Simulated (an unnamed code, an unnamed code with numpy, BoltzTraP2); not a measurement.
# MnCl2 (Scacchite): band edges, effective masses and transport, part 3 of 4

Wanted: the gap, valleys, effective masses and constant-relaxation-time transport of MnCl2 (Scacchite).

unnamed code; DFT PBEsol, scalar-relativistic, plane waves, PAW.

So far, gap on the ground-state mesh (eV): step 2 (a first look on a coarse mesh) 1.62; step 3 (rough relaxation) 1.45; step 4 (relaxing the structure) 1.47. The relaxed cell has a = 3.635, c = 18.755 Å (conventional setting).

The database entry behind the starting cell has ideal inner coordinates that were not refined, so it need not match the best structure at ambient conditions.

## 7. Curvature at the band edges

Central differences along 13 directions give the curvature at each extremum. Two step lengths are used, which the caption names.

Input file input.yaml:

```yaml
crystal:
  lattice:
    - [1.8174838969, 1.049324996, 6.2517730018]
    - [-1.8174838969, 1.049324996, 6.2517730018]
    - [0.0, -2.0986494553, 6.2517730919]
  atoms:
    - { symbol: Mn, position: [1.0, 0.0, 0.0], spin: 4.76 }
    - { symbol: Cl, position: [0.2599423109, 0.2599423109, 0.2599423109], spin: 0.14 }
    - { symbol: Cl, position: [0.7400576891, 0.7400576891, 0.7400576891], spin: 0.14 }
kpoints:
  mp_grid: { grid: [9, 9, 9] }
hamiltonian:
  xc: pbesol
scf:
  occupations: { method: gaussian, width: 0.01 }
  n_extra_bands: 9
output:
  eigenvalues: true
  populations: true
  eigenstates:
    kpoints:
      - [0.0, -0.5, -0.5]
      - [0.002314092, -0.502314092, -0.5]
      - [0.001336042, -0.498663958, -0.502672083]
      - [0.007960005, -0.492039995, -0.492039995]
      - [0.002581035, -0.500691586, -0.501889448]
      - [0.000691586, -0.502581035, -0.498110552]
      - [0.007264884, -0.496007737, -0.494371427]
      - [-0.003992263, -0.507264884, -0.505628573]
      [... 151 more points cut here ...]
magnetization:
  spin_polarized: true
checkpoint:
  read: start.run
  write: ck
  compress: false
  write_wavefunctions: false
  write_every: 100000
```

Command:

```sh
$ dft run input.yaml --threads 2 --pin off --max-ram 5120MiB --backend cpu --events-out ev --progress --plain --runs-dir out
```

Numbers of over 12 decimals in the logs are rounded to 6 here.

The program printed:

```text
[...]
Crystal: 3 atoms, lattice volume = 71.538 Å³
Basis set: ecut = 420 eV, 1371 PW (Γ), FFT grids on a1−a3, a2−a3, a3
Bands: 24, of which v1, the nominal top of the filled ones, is band 15 counted from 1 (14 counted from 0)
Symmetry: 12 space group operations
[...]
k-points: 85 of 729
[...]
SCF iter   2: F=-5993.342549 eV  HF=-5993.342549 eV  |F-HF|=1.55e-11  |Δ(HF+E_count)|=   5.32e-8  Δρ=1.56e-7 (↑1.56e-7 ↓1.34e-7)  dr2=5.50e-11  dr2_m=1.68e-12  M=5.000 μB ∫|m|=5.000 μB  ethr=1.00e-12  ⟨swp⟩=5.1  Hψ=14217  notcnv=0
SCF 1 converged in 2 iterations: F = -5993.342549 eV  dr2 = 5.50e-11
[...]
SCF converged after 2 iterations
Magnetization: 5.0000 μB (17.0000 up, 12.0000 down)
Absolute magnetization: 5.0000 μB (∫|ρ↑−ρ↓|, with the PAW one-centre terms)
[...]
Per-site moments (μB) at R_I (Å): [(4.331054, 1.035285), (0.123308, 1.035285), (0.123308, 1.035285)]
Free energy (F): -5993.342549 eV
[...]
Internal energy: -5993.342549 eV  (E = F + TS)
E sigma→0 (E₀):  -5993.342549 eV
Fermi energy:    5.220152 eV
[...]
--- Band table (eV; the first three rows and the last of 170) ---
  k-point 0 ↑: bands = [... 11 lower, 2.2814, 2.2920, 2.2920, 2.7331, 4.4604, 4.4604, 7.7791, 9.3934, ... 5 higher]
  k-point 1 ↑: bands = [... 11 lower, 2.2785, 2.4398, 2.6172, 2.8720, 4.2427, 4.4035, 8.2608, 9.9027, ... 5 higher]
  k-point 2 ↑: bands = [... 11 lower, 2.0679, 2.4261, 2.7847, 2.9628, 4.0064, 4.3206, 9.2566, 10.5678, ... 5 higher]
  k-point 84 ↓: bands = [... 11 lower, 2.2487, 6.3286, 6.4618, 6.7106, 7.3970, 7.5512, 10.1176, 10.4977, ... 5 higher]
--- Löwdin populations: 3 sites ---
  site symbol       q [e]    m [muB]
     0     Mn     13.8823     4.6215
     1     Cl      7.4806     0.1716
     2     Cl      7.4806     0.1716
  spilling = 0.005395 (of n_electrons = 29.000000)
```

Wall time 11 s (2 threads of Arm Neoverse V2, shared host); peak memory 0.47 GiB.

This step gave:

```yaml
gap: 1.458 eV
least_direct_gap_at_the_extrema: 1.523 eV
```

Principal masses from central differences at 0.008 and 0.03 1/Å; none where several bands meet, where no mass tensor could be fitted or where the gap at the point is too small for a parabola. Band extrema:

| band | point | k1 | k2 | k3 | valleys in the zone | degeneracy | E - E_VBM (eV) | direct gap there (eV) | m1 (m_e) | m2 (m_e) | m3 (m_e) | DOS mass of one valley (m_e) | conductivity mass (m_e) | non-parabolicity (1/eV) |
| --- | --- | --- | --- | --- | --- | --- | --- | --- | --- | --- | --- | --- | --- | --- |
| conduction | F | 0 | -0.5 | -0.5 | 3 | 1 | 1.458 | 1.523 | 0.75 | 2.49 | 5.73 | 2.2 | 1.57 | - |
| valence | T | -0.5 | -0.5 | -0.5 | 1 | 2 | 0 | 1.866 | - | - | - | - | - | - |
| valence | F | 0 | -0.5 | -0.5 | 3 | 1 | -0.0651 | 1.523 | 0.884 | 5.53 | 7.74 | 3.36 | 2.08 | - |

Cartesian directions of the cell. Directional masses, by row:

| band | point | branch from the edge | offset from the edge (eV) | m along 100 (m_e) | m along 010 (m_e) | m along 001 (m_e) | m along 110 (m_e) | m along 101 (m_e) | m along 011 (m_e) | m along 111 (m_e) |
| --- | --- | --- | --- | --- | --- | --- | --- | --- | --- | --- |
| conduction | F | 1 | 0 | 1.73 | 0.924 | 4.02 | 2.53 | 3.11 | 1.63 | 4.02 |
| valence | T | 1 | 0 | 3.14 | 3.15 | 16.6 | 3.14 | 5.28 | 5.92 | 4.07 |
| valence | T | 2 | 0 | 0.583 | 0.583 | 16.6 | 0.583 | 1.13 | 1.1 | 0.873 |
| valence | F | 1 | 0 | 2.52 | 1.13 | 6.17 | 4.6 | 3.92 | 1.96 | 5.79 |
| valence | F | 2 | 0.0135 | 1.76 | 2.59 | 2.04 | 1.58 | 1.23 | 1.66 | 1.13 |

The band alignment (eV, zero at the valence-band maximum):

|  | energy (eV) |
| --- | --- |
| conduction F | 1.46 |
| valence T | 0.00 |
| valence T | 0.00 |
| valence F | -0.07 |
| valence F | -0.08 |

The refined gap is 1.458 eV, 15 meV under the value on the ground-state mesh, which misses an extremum.

## 8. Boltzmann transport at constant relaxation time

Boltzmann transport with one relaxation time: doping only moves the chemical potential, and τ drops out of the Seebeck and Hall coefficients.

This step: DFT PBEsol, scalar-relativistic, plane waves, PAW (unnamed code with numpy post-processing).

This step gave:

| Property | Result |
| --- | --- |
| hole density-of-states mass at 300 K | 4.79 m_e, all valleys |
| electron density-of-states mass at 300 K | 3.2 m_e, all valleys; rough where light |
| gap used | 1.458 eV |

Rigid bands, constant relaxation time; rows that the mesh does not resolve are left out; y agrees with x. Transport, by row, the first 40 of 48 rows:

| T (K) | doping (cm^-3, + holes) | mu - E_VBM (eV) | S x (uV/K) | S z (uV/K) | sigma/tau x (1/(Ω m s)) | sigma/tau z (1/(Ω m s)) | kappa_e/tau x (W/(m K s)) | kappa_e/tau z (W/(m K s)) | S² sigma/tau x (W/(m K² s)) | S² sigma/tau z (W/(m K² s)) | R_H, B along z (cm³/C) | Lorenz number (1e-8 V²/K²) | conductivity mass (m_e) | minority/majority carriers | mean S with tau ~ 1/DOS (uV/K) |
| --- | --- | --- | --- | --- | --- | --- | --- | --- | --- | --- | --- | --- | --- | --- | --- |
| 300 | -1.00e21 | 1.555 | -99.9 | -35.1 | 2.03e19 | 2.08e18 | 1.22e14 | 1.01e13 | 2.03e11 | 2.56e9 | -0.00358 | 1.98 | 1.98 | 2.00e-27 | -69.4 |
| 300 | -3.00e20 | 1.493 | -178.3 | -123 | 6.36e18 | 1.04e18 | 3.75e13 | 3.89e12 | 2.02e11 | 1.57e10 | -0.0123 | 1.91 | 1.85 | 7.20e-26 | -123.4 |
| 300 | -1.00e20 | 1.455 | -261.4 | -212.1 | 2.15e18 | 4.00e17 | 1.25e13 | 1.40e12 | 1.47e11 | 1.80e10 | -0.0374 | 1.87 | 1.8 | 9.60e-25 | -200.1 |
| 300 | -3.00e19 | 1.42 | -360.5 | -313.6 | 6.49e17 | 1.26e17 | 3.74e12 | 4.31e11 | 8.43e10 | 1.24e10 | -0.125 | 1.85 | 1.78 | 1.20e-23 | -296.9 |
| 300 | -1.00e19 | 1.39 | -453.7 | -407.6 | 2.17e17 | 4.28e16 | 1.25e12 | 1.45e11 | 4.46e10 | 7.11e9 | -0.376 | 1.84 | 1.78 | 1.20e-22 | -389.5 |
| 300 | -3.00e18 | 1.359 | -557 | -511.1 | 6.50e16 | 1.29e16 | 3.73e11 | 4.36e10 | 2.02e10 | 3.37e9 | -1.25 | 1.84 | 1.77 | 1.30e-21 | -492.5 |
| 300 | -1.00e18 | 1.33 | -651.5 | -605.7 | 2.17e16 | 4.31e15 | 1.24e11 | 1.45e10 | 9.21e9 | 1.58e9 | -3.76 | 1.84 | 1.77 | 1.20e-20 | -587 |
| 300 | -1.00e17 | 1.27 | -849.9 | -804.1 | 2.17e15 | 4.31e14 | 1.24e10 | 1.45e9 | 1.57e9 | 2.79e8 | -37.6 | 1.84 | 1.77 | 1.20e-18 | -785.3 |
| 300 | 1.00e17 | 0.2035 | 907.9 | 1004 | 1.36e15 | 1.08e14 | 8.71e9 | 1.10e9 | 1.12e9 | 1.09e8 | 97.9 | 2.19 | 2.99 | 1.20e-18 | 829.9 |
| 300 | 1.00e18 | 0.144 | 709.6 | 806 | 1.36e16 | 1.08e15 | 8.71e10 | 1.10e10 | 6.83e9 | 7.05e8 | 9.79 | 2.19 | 3 | 1.20e-20 | 631.5 |
| 300 | 3.00e18 | 0.1155 | 615 | 711.6 | 4.07e16 | 3.26e15 | 2.61e11 | 3.29e10 | 1.54e10 | 1.65e9 | 3.26 | 2.19 | 3 | 1.30e-21 | 537 |
| 300 | 1.00e19 | 0.0842 | 511.6 | 608.6 | 1.36e17 | 1.09e16 | 8.71e11 | 1.09e11 | 3.55e10 | 4.03e9 | 0.977 | 2.19 | 3 | 1.20e-22 | 433.5 |
| 300 | 3.00e19 | 0.0552 | 418 | 516 | 4.06e17 | 3.28e16 | 2.61e12 | 3.25e11 | 7.09e10 | 8.73e9 | 0.325 | 2.19 | 3 | 1.30e-23 | 339.6 |
| 300 | 1.00e20 | 0.022 | 317.7 | 418.7 | 1.34e18 | 1.12e17 | 8.73e12 | 1.05e12 | 1.36e11 | 1.96e10 | 0.0961 | 2.21 | 3.02 | 1.10e-24 | 238.6 |
| 300 | 3.00e20 | -0.0118 | 232.8 | 336.3 | 3.94e18 | 3.61e17 | 2.61e13 | 2.93e12 | 2.14e11 | 4.08e10 | 0.0308 | 2.22 | 3.07 | 9.60e-26 | 150.8 |
| 300 | 1.00e21 | -0.0578 | 157.7 | 239.7 | 1.23e19 | 1.56e18 | 8.00e13 | 9.04e12 | 3.06e11 | 8.94e10 | 0.00799 | 2.16 | 3.23 | 4.90e-27 | 70.5 |
| 600 | -1.00e21 | 1.533 | -156.8 | -80.8 | 1.90e19 | 1.52e18 | 1.89e14 | 1.01e13 | 4.67e11 | 9.90e9 | -0.0035 | 1.64 | 2.14 | 1.40e-13 | -120.9 |
| 600 | -3.00e20 | 1.447 | -252.9 | -180 | 5.92e18 | 6.36e17 | 5.68e13 | 3.38e12 | 3.78e11 | 2.06e10 | -0.0119 | 1.57 | 2.03 | 2.40e-12 | -206 |
| 600 | -1.00e20 | 1.384 | -344.8 | -273.6 | 1.99e18 | 2.35e17 | 1.90e13 | 1.17e12 | 2.37e11 | 1.76e10 | -0.036 | 1.55 | 2 | 2.50e-11 | -293.8 |
| 600 | -3.00e19 | 1.319 | -447.4 | -377 | 6.00e17 | 7.30e16 | 5.71e12 | 3.54e11 | 1.20e11 | 1.04e10 | -0.12 | 1.54 | 1.99 | 2.90e-10 | -395 |
| 600 | -1.00e19 | 1.261 | -541.8 | -471.5 | 2.00e17 | 2.46e16 | 1.90e12 | 1.18e11 | 5.88e10 | 5.47e9 | -0.362 | 1.54 | 1.99 | 2.70e-9 | -488.9 |
| 600 | -3.00e18 | 1.199 | -645.4 | -575.3 | 6.01e16 | 7.40e15 | 5.71e11 | 3.55e10 | 2.50e10 | 2.45e9 | -1.21 | 1.54 | 1.99 | 3.00e-8 | -592.4 |
| 600 | -1.00e18 | 1.142 | -740.1 | -669.9 | 2.00e16 | 2.47e15 | 1.90e11 | 1.18e10 | 1.10e10 | 1.11e9 | -3.62 | 1.54 | 1.99 | 2.70e-7 | -687 |
| 600 | -1.00e17 | 1.023 | -938.4 | -868.3 | 2.00e15 | 2.47e14 | 1.92e10 | 1.21e9 | 1.77e9 | 1.86e8 | -36.2 | 1.55 | 1.99 | 2.70e-5 | -885.3 |
| 600 | 1.00e17 | 0.4785 | 1014 | 1073 | 1.07e15 | 1.67e14 | 8.85e9 | 1.28e9 | 1.10e9 | 1.92e8 | 75.1 | 1.37 | 3.67 | 2.70e-5 | 939.9 |
| 600 | 1.00e18 | 0.3595 | 816 | 874.6 | 1.07e16 | 1.67e15 | 8.58e10 | 1.24e10 | 7.10e9 | 1.28e9 | 7.51 | 1.33 | 3.68 | 2.70e-7 | 741.8 |
| 600 | 3.00e18 | 0.3027 | 721.3 | 780 | 3.20e16 | 5.01e15 | 2.57e11 | 3.73e10 | 1.66e10 | 3.05e9 | 2.5 | 1.33 | 3.68 | 3.00e-8 | 647.1 |
| 600 | 1.00e19 | 0.2403 | 617.6 | 676.2 | 1.07e17 | 1.67e16 | 8.57e11 | 1.24e11 | 4.07e10 | 7.64e9 | 0.75 | 1.33 | 3.68 | 2.70e-9 | 543.5 |
| 600 | 3.00e19 | 0.1833 | 523.2 | 581.5 | 3.19e17 | 5.02e16 | 2.57e12 | 3.73e11 | 8.74e10 | 1.70e10 | 0.249 | 1.33 | 3.68 | 3.00e-10 | 449.2 |
| 600 | 1.00e20 | 0.1202 | 420.1 | 477.5 | 1.06e18 | 1.68e17 | 8.48e12 | 1.24e12 | 1.87e11 | 3.84e10 | 0.0741 | 1.33 | 3.69 | 2.60e-11 | 346.8 |
| 600 | 3.00e20 | 0.061 | 327.4 | 382.1 | 3.14e18 | 5.13e17 | 2.49e13 | 3.71e12 | 3.36e11 | 7.48e10 | 0.0241 | 1.31 | 3.73 | 2.80e-12 | 255.9 |
| 600 | 1.00e21 | -0.009 | 229 | 275.6 | 1.00e19 | 1.78e18 | 7.70e13 | 1.24e13 | 5.27e11 | 1.35e11 | 0.00659 | 1.27 | 3.86 | 2.20e-13 | 164.8 |
| 900 | -1.00e21 | 1.497 | -190.2 | -114 | 1.73e19 | 1.12e18 | 2.09e14 | 8.82e12 | 6.27e11 | 1.46e10 | -0.00343 | 1.33 | 2.36 | 9.30e-9 | -154.7 |
| 900 | -3.00e20 | 1.384 | -291.1 | -216.1 | 5.40e18 | 4.30e17 | 6.36e13 | 2.84e12 | 4.57e11 | 2.01e10 | -0.0117 | 1.29 | 2.26 | 1.30e-7 | -250.5 |
| 900 | -1.00e20 | 1.293 | -384.9 | -310.4 | 1.82e18 | 1.54e17 | 2.13e13 | 9.65e11 | 2.69e11 | 1.48e10 | -0.0352 | 1.28 | 2.23 | 1.30e-6 | -342.4 |
| 900 | -3.00e19 | 1.198 | -488.3 | -414 | 5.47e17 | 4.74e16 | 6.41e12 | 2.94e11 | 1.31e11 | 8.13e9 | -0.118 | 1.28 | 2.22 | 1.50e-5 | -445.1 |
| 900 | -1.00e19 | 1.112 | -582.7 | -508.4 | 1.83e17 | 1.59e16 | 2.18e12 | 1.05e11 | 6.20e10 | 4.12e9 | -0.353 | 1.3 | 2.22 | 1.30e-4 | -539.4 |
| 900 | -3.00e18 | 1.018 | -685 | -609.3 | 5.49e16 | 4.80e15 | 7.79e11 | 5.52e10 | 2.58e10 | 1.78e9 | -1.17 | 1.56 | 2.21 | 0.0015 | -642.4 |
| 900 | -1.00e18 | 0.934 | -767.9 | -679.5 | 1.86e16 | 1.64e15 | 6.24e11 | 8.60e10 | 1.10e10 | 7.58e8 | -3.42 | 3.81 | 2.2 | 0.013 | -731.8 |
| 900 | -1.00e17 | 0.7982 | -592.9 | -243.7 | 3.87e15 | 4.09e14 | 2.00e12 | 3.08e11 | 1.36e9 | 24300000 | -11.4 | 58.8 | - | 0.43 | -741.5 |

Mean of the diagonal. The Seebeck coefficient by p-type doping:

| p-type doping (cm^-3) | 300 K (μV/K) | 600 K (μV/K) | 900 K (μV/K) |
| --- | --- | --- | --- |
| 1.0e17 | 940 | 1034 | 182 |
| 1.0e18 | 742 | 836 | 818 |
| 3.0e18 | 647 | 741 | 763 |
| 1.0e19 | 544 | 637 | 664 |
| 3.0e19 | 451 | 543 | 570 |
| 1.0e20 | 351 | 439 | 466 |
| 3.0e20 | 267 | 346 | 371 |
| 1.0e21 | 185 | 244 | 267 |

The density of states has structure finer than the step of the table below, so its rows give means over 0.1 eV, whole bins alone (the curve runs from -1.5 to 2.94 eV). Peaks (eV: height): -0.16: 6.27, 1.86: 4.16, 2.48: 17.6.

The density of states by energy, zero at the valence-band maximum; means over each step:

| energy (eV) | density of states (states/eV/cell) |
| --- | --- |
| -1.4 | 0.171 |
| -1.3 | 0 |
| -1.2 | 0 |
| -1.1 | 0 |
| -1.0 | 0 |
| -0.9 | 0 |
| -0.8 | 0 |
| -0.7 | 3.0e-4 |
| -0.6 | 0.354 |
| -0.5 | 2.02 |
| -0.4 | 3.93 |
| -0.3 | 4.57 |
| -0.2 | 5.55 |
| -0.1 | 3.23 |
| 0.0 | 0.346 |
| 0.1 | 0 |
| 0.2 | 0 |
| 0.3 | 0 |
| 0.4 | 0 |
| 0.5 | 0 |
| 0.6 | 0 |
| 0.7 | 0 |
| 0.8 | 0 |
| 0.9 | 0 |
| 1.0 | 0 |
| 1.1 | 0 |
| 1.2 | 0 |
| 1.3 | 0 |
| 1.4 | 0.00510 |
| 1.5 | 0.572 |
| 1.6 | 1.35 |
| 1.7 | 1.63 |
| 1.8 | 2.14 |
| 1.9 | 2.72 |
| 2.0 | 2.37 |
| 2.1 | 1.99 |
| 2.2 | 2.21 |
| 2.3 | 3.32 |
| 2.4 | 5.94 |
| 2.5 | 5.76 |
| 2.6 | 0 |
| 2.7 | 0 |
| 2.8 | 0.645 |

Settings: bands on 18×18×18 points, 3243 star functions (5 a point), sums on 120×120×120; no shift of the gap.

(Part 3 of 4 ends here.)

[Launcher and loader lines and one remark on files are left out of these logs.]

[Logs are printed without paths, hosts, clocks, repeated set-up lines and the standing remarks that a program may print on its own settings, such as how far it seeks lower states.]

[Hosts, paths, dates, database ids (printed as entryN), source tags and the programs' standing remarks are cut or masked in the printed files.]
